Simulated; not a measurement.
# Mg3Cd: unfolded bands, part 2 of 2

Aim: the bands of Mg3Cd unfolded onto the small cell's zone, to see what the superstructure does to them. Spin–orbit coupling is left out of the bands unless a step names it.

DFT, LDA, plane-wave PAW, default files, scalar-relativistic.

So far: Set-up; Unfolding onto the small cell.

**2. Unfolding onto the small cell (continued)**

Shapes are the site's partial DOS without matrix elements, which overweights lines from ligand s bands. Table of intensity, Mg L2,3 by emission energy less the core level's binding energy, zero at the Fermi level; read off at these points:

emission energy less the core level's binding energy (eV), intensity, Mg L2,3 (% of the unpolarised maximum) and a bar:
```
   -10.38        0.5 
   -10.07        0.6 
    -9.78        0.9 
    -9.38        2.4 #
    -9.07        7.0 ##
    -8.78       10.7 ###
    -8.47        6.2 ##
    -8.18        3.4 #
    -7.78        7.4 ##
    -7.47       17.6 #####
    -7.17       29.4 #########
    -6.88       38.7 ############
    -6.58       45.2 ##############
    -6.28       48.0 ##############
    -5.88       53.9 ################
    -5.58       57.7 #################
    -5.28       61.4 ##################
    -4.97       59.6 ##################
    -4.67       58.1 #################
    -4.28       79.0 ########################
    -3.98       83.8 #########################
    -3.67       83.1 #########################
    -3.38       91.2 ###########################
    -3.08       99.5 ##############################
    -2.98      100.0 ##############################
    -2.67       99.0 ##############################
    -2.38       96.6 #############################
    -2.08       87.9 ##########################
    -1.77       81.8 #########################
    -1.48       79.0 ########################
    -1.18       69.7 #####################
    -0.78       53.7 ################
    -0.47       48.6 ###############
    -0.17       36.3 ###########
     0.03       19.8 ######
     0.12       12.2 ####
     0.42        1.6 
     0.82        0.5 
     1.12        0.4 
     1.43        0.4
```

Broadened DOS, unweighted empty DOS against E, zero at the Fermi level; read off at these points:

```csv
E (eV),"broadened DOS, unweighted empty DOS (states/eV/cell)"
-0.93,2.0e-5
-0.72,9.1e-4
-0.53,0.0182
-0.33,0.168
-0.12,0.746
-0.03,1.23
0.07,1.77
0.17,2.25
0.38,2.91
0.57,3.28
0.78,3.51
0.97,3.59
1.18,3.62
1.38,3.66
1.57,3.64
1.77,3.57
1.98,3.59
2.08,3.65
2.27,3.86
2.48,4.06
2.67,4.15
2.88,4.14
3.08,4.16
```

Valence density in the ab plane at fractional z = 0.250, with atoms of Cd and Mg within 0.2 Å of it. It is the smooth field of the valence electrons, not physical close to the nuclei.

Ten steps, logarithmic in the rise over the least value, from '_' (0 e/Å³) to '@' (22 e/Å³), each cell a mean:
```
____________________________________
______________....__________________
__________..::----..________________
________..==****++::..______..====::
______..==##@@%%**::______..**%%##--
____..--##@@@@%%++..______++@@@@##::
____..==##%%%%**::______..++%%##--__
____..--++**==::__________::--..____
____..::::::..______________________
____________________________________
____________________________________
____________..::..____________..::..
__________==##**--__________==##**--
________--%%@@%%--________--%%@@%%--
________++@@@@**..________++@@@@**..
______..==**==..________..==**==..__
________....______________....______
```
Columns run along a (6.3 Å), rows up along b (6.3 Å). Atoms in or near the plane, at fractional coordinates: Cd at (0.33, 0.67), Mg at (0.83, 0.17), Mg at (0.33, 0.17), Mg at (0.83, 0.67).

Electrostatic potential energy in the ab plane at fractional z = 0.250, with atoms of Cd and Mg within 0.2 Å of it. With pseudopotentials it is smooth inside the atoms' cores, unlike the true potential.

Ten even steps from '_' (-68 eV) to '@' (9 eV), each cell a mean:
```
@@@@@@@@@@@@@@@@@@@@@@@@@@@@@@@@@@@@
@@@@@@@@@@@@@@@@@@@@@@@@@@@@@@@@@@@@
@@@@@@@@@@@@%%%%%%@@@@@@@@@@@@@@%%%%
@@@@@@@@@@##******%%@@@@@@@@%%**++##
@@@@@@@@##**++++**%%@@@@@@%%==..::**
@@@@@@%%**++++**##@@@@@@%%++____::##
@@@@@@##**++****%%@@@@@@%%==..::**@@
@@@@@@##****##%%@@@@@@@@%%##**##@@@@
@@@@@@%%%%%%@@@@@@@@@@@@@@@@@@@@@@@@
@@@@@@@@@@@@@@@@@@@@@@@@@@@@@@@@@@@@
@@@@@@@@@@@@@@@@@@@@@@@@@@@@@@@@@@@@
@@@@@@@@@@@@%%##%%@@@@@@@@@@@@%%##%%
@@@@@@@@%%**----**%%@@@@@@%%**----**
@@@@@@@@**..__..**@@@@@@@@**..__..##
@@@@@@%%==____==%%@@@@@@%%==____==%%
@@@@@@%%++==++%%@@@@@@@@%%++==++%%@@
@@@@@@%%%%%%@@@@@@@@@@@@%%%%%%@@@@@@
```
Columns run along a (6.3 Å; values clipped at the 3rd and 97th percentile), rows up along b (6.3 Å). Atoms in or near the plane, at fractional coordinates: Cd at (0.33, 0.67), Mg at (0.83, 0.17), Mg at (0.33, 0.17), Mg at (0.83, 0.67).

ELF in the ab plane at fractional z = 0.250, with atoms of Cd and Mg within 0.2 Å of it. It is the smooth field of the valence electrons, not physical close to the nuclei.

Ten even steps from '_' (0.07) to '@' (0.84), each cell a mean:
```
****++--::::------------::::--++****
==******++==::::::::--==++****++==--
..++**++--::::::::::::==****--..____
__==++--::--==++==::::==++::__::::..
__==--::--**%%##==::::==::__----==::
..--::::++@@@@##--::----__----::--..
----::--++####==::::--..__--==--..__
--::::--====--::::----..__..::____::
--::::::::::::::------::______..----
------::::----------==++++==++==----
::==========::____::++**##**++::____
__==****==..__..____==****==..__..__
__==**==__::--==::__==**==__::--==::
..++++....--::==..__====....--::==..
--**--__--------__::==::__--------__
++++::__--==::__..----..__--==::__::
**++::________..------..________--++
```
Columns run along a (6.3 Å), rows up along b (6.3 Å). Atoms in or near the plane, at fractional coordinates: Cd at (0.33, 0.67), Mg at (0.83, 0.17), Mg at (0.33, 0.17), Mg at (0.83, 0.67).

The spectra weight each projected shell by its atomic cross section (Dirac–Hartree–Slater) and angular factor, for linear light with the analyser at 0° from the polarisation. Broadening, on top of any smearing of the DOS itself: a Gaussian of 0.15 eV and a Lorentzian of 0.2 eV plus 0.03 times the binding energy (full widths), Fermi edge at 20 K. Curves are cut 10 eV under the photon energy, above any shell that the free atom's threshold puts out of reach, or at the lower edge of the window: 10.4 eV at 21.2 eV, 10.4 eV at 60 eV, 10.4 eV at 900 eV, 10.4 eV at 1486.7 eV and 10.4 eV at 5414.7 eV. A star in tables and legends marks shells that hold the states left over by the projection (12.2 % of the filled ones), a stand-in for orbitals that the files don't project on. Dipole terms alone, which is rough above 3 keV; no background, satellites or final-state effects.

How the area divides among the shells (%):

```csv
shell,21.2 eV,60 eV,900 eV,1486.7 eV,5414.7 eV
Cd 5s,0.2,0.3,1.9,2.8,14.2
Cd 5p*,2.4,0.0,0.2,0.3,0.9
Cd 4d,82.0,97.6,94.6,93.2,77.7
Mg 3s,14.9,1.7,3.2,3.6,7.2
```

Cross sections used, in Mb an electron:

```csv
shell,21.2 eV,60 eV,900 eV,1486.7 eV,5414.7 eV
Cd 5s,0.0084,0.029,8.8e-4,3.6e-4,3.2e-5
Cd 5p*,0.15,0.0089,3.1e-4,1.2e-4,7.1e-6
Cd 4d,0.96,2.1,0.0091,0.0026,4.5e-5
Mg 3s,0.12,0.058,5.7e-4,1.8e-4,6.3e-6
```

States with weight above 0.08 nearest the zero at Γ of the zone, within the window kept, -8.9 to 2.2 eV (levels that the program groups as degenerate share a row):

```csv
E (eV),"weight, total"
-8.88,0.28
-8.80,0.48
-8.79,0.50
-8.78,0.50
-8.77,0.25
-8.72,0.47
-7.65,0.98
-3.33,0.15
-1.85,0.99
-0.86,0.80
```

States with weight above 0.08 nearest the zero at M of the zone, within the window kept, -8.9 to 2.2 eV (levels that the program groups as degenerate share a row):

```csv
E (eV),"weight, total"
-8.88,0.24
-8.80,0.51
-8.79,0.50
-8.78,0.50
-8.77,0.25
-8.72,0.51
-3.33,0.28
-2.49,0.33
-2.35,0.66
-2.08,0.66
```

States with weight above 0.08 nearest the zero at K of the zone, within the window kept, -8.9 to 2.2 eV (levels that the program groups as degenerate share a row):

```csv
E (eV),"weight, total"
-8.82,0.28
-8.77,0.47
-8.76,0.51
-8.73,0.24
-8.70,0.23
-0.94,0.83
-0.94,0.83
-0.62,0.96
0.54,0.15
0.54,0.15
```

States with weight above 0.08 nearest the zero at A of the zone, within the window kept, -8.9 to 2.2 eV (levels that the program groups as degenerate share a row):

```csv
E (eV),"weight, total"
-8.84,0.92
-8.78,0.54
-8.71,1.02
-6.13,1.93
0.06,0.10
```

At this lattice the functional leaves a pressure of -3.3 GPa, which narrows the bands against the functional's own equilibrium. At the Fermi level the DOS is 2.43 states/eV a cell.

**3. Outcome**

```yaml
least_gap_of_the_main_run_on_its_meshes_and_path: under 0.05 eV or none
weight_of_the_stored_levels_near_the_edges_6_ev_each_way_at_most_held_by_levels_of_under_half_a_state: 15 %, in 4.7 levels a point
strongest_listed_peak_within_13_ev_of_the_zero_at_1486p7_ev: 8.8 eV binding, mostly Cd 4d
strongest_listed_peak_within_13_ev_of_the_zero_at_21p2_ev: 8.8 eV binding, mostly Cd 4d
cd_4d_centre_of_the_filled_part: -8.75 eV (10.0 states an atom)
```

In words: In Mg3Cd, 71 % of the unfolded weight of the stored levels near the edges (6 eV each way at most) lies in levels of weight 0.8 or more, which follow one band of the small cell, and 15 % in levels under 0.5; close or degenerate levels can share a band's weight without a visible splitting, and the cell has no clear gap on its mesh. At 21.2 eV the valence spectrum has its highest listed peak within 9.95 eV at 8.8 eV (Cd 4d). At 1486.7 eV the valence spectrum has its highest listed peak within 9.95 eV at 8.8 eV (Cd 4d). The shell named is the one with most of the intensity, cross sections included, not always the one with most states there. In the main run, from 1486.7 eV towards hard X-rays the Cd 5s share grows by 11 points, as its cross section falls more slowly with photon energy than those of the shells it gains on. Semilocal functionals put filled localised shells such as Cd 4d too near the top of the filled states. Spin–orbit coupling is left out, which matters for the heavy atoms here. The small cell is a construct: the lattice that results if the sites told apart by the superstructure are taken as alike. No such crystal need exist. Point labels of the unfolded spectra are those of the small cell's ideal zone; band tables of other cells use their own zones, and a strained cell shifts the points a little. In an ordered cell, fractional weights come from the new period, which folds the small cell's bands onto each other and mixes them.

Run time: 29 s on 4 threads of Arm Neoverse V1, shared host (SCF, states at listed k-points, bands and DOS, LDA, Mg3Cd, 8 atoms, k-mesh 6×6×8, cutoff 420 eV, dense mesh 12×12×10).

[Logs are printed without paths, hosts, clocks, repeated set-up lines and the standing remarks that a program may print on its own settings, such as how far it seeks lower states.]

[Hosts, paths, dates, database ids (printed as entryN), source tags and the programs' standing remarks are cut or masked in the printed files.]

[Maps of the electrostatic potential energy from the program leave out the sawtooth potential of an applied field or a dipole correction, so their vacuum need not be flat; work functions include it.]
